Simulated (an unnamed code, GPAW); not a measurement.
# WS2 (model structure): second-harmonic generation and kin

How strongly does WS2 (model structure) double the frequency of light? The structure is a model built here, which may or may not match a known phase. The cell is first relaxed with the unnamed code.

Method: DFT, LDA, plane-wave PAW (GPAW data sets), scalar-relativistic, independent-particle second-harmonic generation, in GPAW 26.7.0.

### 1. The starting structure

The cell holds 3 atoms: 1 W and 2 S. Cell: a = 3.232 Å, b = 3.232 Å, c = 30.184 Å, α = 90.0°, β = 90.0°, γ = 120.0°. All Mo replaced by W in a single layer of MoS2. Vacuum lies along c. The height across the vacuum is the one that the program set for its solve, not the one typed.

### 2. Relaxation

The structure was built or cut out here, so it is relaxed before any spectrum is computed.

This step: DFT, LDA, plane-wave PAW, default files, scalar-relativistic, relaxation (unnamed code).

input.yaml reads:

```yaml
crystal:
  lattice:
    - [3.2316835169, 0.0, 0.0]
    - [-1.6158417585, 2.7987200227, 0.0]
    - [0.0, 0.0, 19.130296]
  atoms:
    - { symbol: W, position: [0.0, 0.0, 0.5] }
    - { symbol: S, position: [0.6666666667, 0.3333333333, 0.41656653] }
    - { symbol: S, position: [0.6666666667, 0.3333333333, 0.58343347] }
  periodic: [true, true, false]
kpoints:
  mp_grid: { grid: [8, 8, 1] }
scf:
  occupations: { method: fermi_dirac, width: 0.05 }
hamiltonian:
  xc: lda
output:
  forces: true
  stress: true
relax:
  f_tol: 0.02
  max_steps: 50
  cell: {}
```

Started as:

```
$ dft run input.yaml --threads 1 --pin off --max-ram 4096MiB --backend cpu --events-out ev --progress --plain --runs-dir out
```

Numbers of over 12 decimals in the logs are rounded to 6 here.

The program printed:

```text
[...]
F+E_penalty+E_count = -11871.58323675 eV   max|allowed force component| = 1.087e-3 eV/Å   (the final SCF, on the basis selected at the relaxed cell)
  cell:  # Å, volume = 255.3282 Å³
    - [3.125306, 2.7917341248905427e-11, 0.0]
    - [-1.562653, 2.706595, 0.0]
    - [0.0, 0.0, 30.184428]
  atoms:
    - { symbol: W, position: [3.2895497025451866e-17, 4.111937129797065e-18, 0.316890] }
    - { symbol: S, position: [0.666667, 0.333333, 0.265193] }
    - { symbol: S, position: [0.666667, 0.333333, 0.368588] }
[key lines of the parts left out:]
SCF converged after 6 iterations
Free energy (F): -11871.583237 eV
Fermi energy:    -4.968959 eV
P = ½ c Tr σ = 0.0076 N/m
```

The job ended after 12 s (1 thread of Intel Xeon 6975P-C (Granite Rapids), shared host; peak memory 0.45 GiB).

With the open boundary the program solves in a cell lengthened to 30.2 Å along the normal; volumes below are of that cell.

Relaxation path:

```
step  energy less that of the first step (eV)  largest force component (eV/Å)  volume (Å³)
   1                                   0.0000                          1.3604       273.01
   2                                  -0.1848                          0.7476       252.42
   3                                  -0.2112                          0.1868       254.63
   4                                  -0.2129                          0.0034       255.90
   5                                  -0.2131                          0.0009       255.33
  6*                                  -0.2126                          0.0011       255.33
```

Relaxation steps marked * repeat the geometry before them on a plane-wave basis chosen anew for their cell, so energy and pressure can jump there.

The run keeps the 12 symmetry operations that it works with, so distortions that break them were not tested.

```
cell as run  before  after  change
      a (Å)   3.232  3.125  -3.3 %
      b (Å)   3.232  3.125  -3.3 %
```

The atoms that moved most (Å, along periodic axes as changes of fractional coordinates times the final cell, across vacuum about the mean position):

```
atom     dx     dy      dz  length
  S2  0.000  0.000   0.036   0.036
  S3  0.000  0.000  -0.036   0.036
```

Final coordinates:

```cif
data_structure
_symmetry_space_group_name_H-M 'P 1'
_symmetry_Int_Tables_number 1
_cell_length_a 3.1253
_cell_length_b 3.1253
_cell_length_c 30.1844
_cell_angle_alpha 90.000
_cell_angle_beta 90.000
_cell_angle_gamma 120.000
_cell_volume 255.33
loop_
_atom_site_label
_atom_site_type_symbol
_atom_site_fract_x
_atom_site_fract_y
_atom_site_fract_z
_atom_site_occupancy
W1 W 0.00000 0.00000 0.31689 1
S2 S 0.66667 0.33333 0.26519 1
S3 S 0.66667 0.33333 0.36859 1
```

The relaxation ends with a largest force component of 0.0011 eV/Å.

### 3. Ground state

First the ground state: is it a metal or has it a gap?

This step: DFT, LDA, plane-wave PAW (GPAW data sets), scalar-relativistic, ground state (GPAW 26.7.0).

The cell differs from the one that the last finished run ended in (c 30.184 → 19.130 Å).

gs.py reads:

```python
from ase import Atoms
from ase.dft.bandgap import bandgap
from gpaw import GPAW, PW, FermiDirac

atoms = Atoms(['W', 'S', 'S'],
              cell=[[3.125306313551, 0.000000000000, 0.000000000000],
                    [-1.562653156775, 2.706594662143, 0.000000000000],
                    [0.000000000000, 0.000000000000, 19.130296000000]],
              scaled_positions=[[0.000000000000, 0.000000000000, 0.500000000000],
                                [0.666666666667, 0.333333333333, 0.418429732400],
                                [0.666666666667, 0.333333333333, 0.581570267600]],
              pbc=[True, True, False])
atoms.calc = GPAW(mode=PW(400), xc='LDA', kpts={'size': (8, 8, 1), 'gamma': True},
                  occupations=FermiDirac(0.05), maxiter=150, txt='gs.txt')
print('energy (eV)', atoms.get_potential_energy())
print('Fermi level (eV)', atoms.calc.get_fermi_level())
print('valence electrons', atoms.calc.get_number_of_electrons())
print('gap (eV)', bandgap(atoms.calc, output=None)[0])
print('direct gap (eV)', bandgap(atoms.calc, direct=True, output=None)[0])
atoms.calc.write('gs.gpw')
```

Started as:

```
$ OMP_NUM_THREADS=1 python gs.py
```

The program printed:

```text
__  _  _
 | _ |_)|_||  |
 |__||  | ||/\| - 26.7.0

Versions:
  Python: 3.12.14
  ASE:    3.29.0
  Numpy:  2.5.5
  Scipy:  1.18.1
  Libxc:  7.0.0

Input parameters:
  mode=PW(ecut=400.0),
  kpts=MonkhorstPack(size=(8, 8, 1), gamma=True),
  maxiter=150,
  occupations=Occupations(name='fermi-dirac', width=0.05, fixmagmom=False),
  xc=XC(name='LDA')

Diagonalizing LCAO Hamiltonian
Converting LCAO to pw mode

            S

[...]
|         18 |         4.202 |     0.000 |
|         19 |         4.403 |     0.000 |

Gap: 2.328 eV
Transition (v -> c):
  (s=0, k=0, n=12, [0.00, 0.00, 0.00]) -> (s=0, k=4, n=13, [0.38, -0.12, 0.00])
Direct/indirect transitions are different
Direct gap: 2.454 eV
Transition at: (s=0, k=6, n=12, [0.38, 0.38, 0.00])
vacuum-level: 4.551  # V

--- standard output ---
energy (eV) -24.825309
Fermi level (eV) -0.455030
valence electrons 26.0
gap (eV) 2.328182
direct gap (eV) 2.454142
[key lines of the parts left out:]
Converged in 14 steps
Free energy:     -24.825309
dipole moment: (-2.195252, -12.195761, 0.000022)  # |e|*Ang
```

Read-outs, printed or worked out from the files:

- energy: -24.83 eV
- Fermi energy: -0.4550 eV
- gap on the k-mesh: 2.328 eV
- direct gap on the mesh: 2.454 eV
- electrons: 26

There is a gap, 2.33 eV on this mesh (points off the mesh can give less).

### 4. Momentum matrix elements

First the matrix elements, on the mesh without point-group folding.

This step: DFT, LDA, plane-wave PAW (GPAW data sets), scalar-relativistic, bands at fixed density, momentum matrix elements (GPAW 26.7.0).

nlo.py reads:

```python
from ase.dft.bandgap import bandgap
from gpaw import GPAW, FermiDirac
from gpaw.nlopt.matrixel import make_nlodata

calc = GPAW('gs.gpw').fixed_density(kpts={'size': (24, 24, 1), 'gamma': True}, nbands=32, convergence={'bands': 26},
                                    occupations=FermiDirac(0.001), symmetry={'point_group': False, 'time_reversal': True}, txt='nlo.txt')
print('gap (eV)', bandgap(calc, output=None)[0])
print('direct gap (eV)', bandgap(calc, direct=True, output=None)[0])
print('top band over the Fermi level (eV)', min(calc.get_eigenvalues(kpt=k)[25] for k in range(len(calc.get_ibz_k_points()))) - calc.get_fermi_level())
calc.write('nlo.gpw', mode='all')
make_nlodata('nlo.gpw', ni=0, nf=26).write('mml.npz')
```

Started as:

```
$ OMP_NUM_THREADS=1 python nlo.py
```

The program printed:

```text
Diagonalizing LCAO Hamiltonian
Converting LCAO to pw mode
convergence criteria:
- Maximum integral of absolute [eigenst]ate change: 4e-08 eV^2 / valence electron
maximum number of iterations: 150

SCF iterations
|iter     |      energy | eigst |  dens |
|iter:   1||             | +2.10 |       |
|iter:   2||             | +0.87 |       |
|iter:   3||             | -0.32 |       |
[...]
|iter:  10||             | -6.75 |       |
|iter:  11||             | -7.34 |       |
|iter:  12||             | -7.85c|       |
SCF steps: 12
  __  _  _
 | _ |_)|_||  |
[...]
Versions:
  Python: 3.12.14
  ASE:    3.29.0
  Numpy:  2.5.5
  Scipy:  1.18.1
  Libxc:  7.0.0

Input parameters:
  mode=PW(ecut=400.0),
  convergence={'bands': 26},
  gpts=array([15, 15, 90]),
  kpts=MonkhorstPack(size=(24, 24, 1), gamma=True),
  maxiter=150,
  nbands=32,
  occupations=Occupations(name='fermi-dirac', width=0.001, fixmagmom=False),
  parallel={},
  symmetry=Symmetry(point_group=False),
  xc=XC(name='LDA')

--- standard output ---
gap (eV) 1.988096
direct gap (eV) 1.988096
top band over the Fermi level (eV) 9.686382
Calculating momentum matrix elements for spin channel 0.
```

Read-outs, printed or worked out from the files:

| Quantity | Value |
| --- | --- |
| direct gap on the mesh | 1.988 eV |

### 5. Second-harmonic generation

The second-order response, which needs sums over three bands.

This step: DFT, LDA, plane-wave PAW (GPAW data sets), scalar-relativistic, independent-particle second-harmonic generation (GPAW 26.7.0).

shg.py reads:

```python
import numpy as np
from gpaw.mpi import world
from gpaw.nlopt.basic import NLOData
from gpaw.nlopt.shg import get_shg

nlodata = NLOData.load('mml.npz', comm=world)
w = np.linspace(0.05, 6, 121)
for pol in ['xxy']:
    x = get_shg(nlodata, freqs=w, eta=0.05, pol=pol, eshift=1.0, gauge='lg', out_name=f'shg_{pol}.npy')
    np.savetxt(f'shg_{pol}.txt', np.c_[w, x[1].real * 1e12, x[1].imag * 1e12], fmt='%.5g', header='eV, Re and Im chi(2) in pm/V')
```

Started as:

```
$ OMP_NUM_THREADS=1 python shg.py
```

The program printed:

```text

--- standard output ---
Calculating SHG spectrum (in 1 cores).
Calculation in the lg gauge for element xxy.
```

Numbers from this step:

```
largest chi(2) component at low energy : 34.19 nm pm/V
largest chi(2) at a resonance          : 484.8 nm pm/V
```

The |χ(2)(−2ω;ω,ω)|, xxy by pump photon energy:

```
pump photon energy (eV)  |χ(2)(−2ω;ω,ω)|, xxy (nm pm/V)
                    0.2                            34.8
                    0.4                            36.8
                    0.6                            40.6
                    0.8                            47.1
                    1.0                            58.1
                    1.2                            79.0
                    1.4                             133
                    1.6                             198
                    1.8                             210
                    2.0                             389
                    2.2                             266
                    2.4                            89.5
                    2.6                             399
                    2.8                             374
                    3.0                             259
                    3.2                             280
                    3.4                             126
                    3.6                             177
                    3.8                             408
                    4.0                             140
                    4.2                             231
                    4.4                             231
                    4.6                             218
                    4.8                             176
                    5.0                             164
                    5.2                             135
                    5.4                            93.8
                    5.6                             249
                    5.8                             103
                    6.0                            70.9
```

### 6. Shift current

The shift current is the intrinsic part of the bulk photovoltaic effect.

This step: DFT, LDA, plane-wave PAW (GPAW data sets), scalar-relativistic, independent-particle shift current (GPAW 26.7.0).

shift.py reads:

```python
import numpy as np
from ase.units import Ha
from gpaw.mpi import world
from gpaw.nlopt.basic import NLOData
from gpaw.nlopt.shift import get_shift

nlodata = NLOData.load('mml.npz', comm=world)
w = np.linspace(0.0, 8, 121)
for pol in ['xxy']:
    x = get_shift(nlodata, freqs=w, eta=0.05, pol=pol, eshift=1.0 / Ha, Etol=0.01, out_name=f'shift_{pol}.npy')
    np.savetxt(f'shift_{pol}.txt', np.c_[w, x[1].real * 1e6], fmt='%.5g', header='eV, sigma in uA/V^2')
```

Started as:

```
$ OMP_NUM_THREADS=1 python shift.py
```

The program printed:

```text

--- standard output ---
Calculating shift current (in 1 cores).
Calculation for element xxy.
```

Numbers from this step:

| Property | Result |
| --- | --- |
| largest shift conductivity in size | 58.47 nm uA/V² |

Table of shift-current conductivity, xxy by photon energy:

```
photon energy (eV)  shift-current conductivity, xxy (nm uA/V²)
               0.2                                     0.00499
               0.4                                      0.0102
               0.6                                      0.0158
               0.8                                      0.0221
               1.0                                      0.0295
               1.2                                      0.0383
               1.4                                      0.0494
               1.6                                      0.0636
               1.8                                      0.0828
               2.0                                       0.110
               2.2                                       0.150
               2.4                                       0.217
               2.6                                       0.347
               2.8                                       0.739
               3.0                                        4.70
               3.2                                        12.4
               3.4                                        3.99
               3.6                                        9.30
               3.8                                        36.7
               4.0                                        25.7
               4.2                                        23.9
               4.4                                        21.5
               4.6                                        6.96
               4.8                                       -4.90
               5.0                                       -47.9
               5.2                                       -31.5
               5.4                                       -3.83
               5.6                                        14.1
               5.8                                        5.38
               6.0                                        9.54
               6.2                                        1.50
               6.4                                       0.294
               6.6                                       -6.11
               6.8                                       -6.53
               7.0                                       -6.28
               7.2                                       -10.0
               7.4                                       -13.0
               7.6                                       -14.5
               7.8                                       -6.38
               8.0                                       -18.0
```

### 7. Outcome

```
largest chi(2) component at low energy (second-harmonic generation, xxy, scissors 1 eV) : 34.2 nm pm/V
largest shift conductivity in size (shift current, scissors 1 eV)                       : 58.5 nm uA/V²
```

What this shows: The largest component at low energy is 34.2 nm pm/V with a scissors shift of 1 eV; the highest resonance of the components run reaches 485 nm pm/V on the program's fine grid, a height that hangs on mesh and broadening. Heights and fine structure depend on the k-mesh and the broadening typed. These are independent-particle sums without local fields or excitons; the scissors shift is typed, and χ(2) falls as the gap grows. The scripts print values over the cell's volume; the tables give them times the cell height, 1.91 nm. Spin-orbit coupling is left out although heavy atoms are present. Besides steps told in other documents, this task had 1 run with a known fault of program or setting; those not told in a step above aren't shown.

[Machine, clock and banner lines and Python warnings are left out of the logs.]

[Logs are printed without paths, hosts, clocks, repeated set-up lines and the standing remarks that a program may print on its own settings, such as how far it seeks lower states.]

[Hosts, paths, dates, database ids (printed as entryN), source tags and the programs' standing remarks are cut or masked in the printed files.]
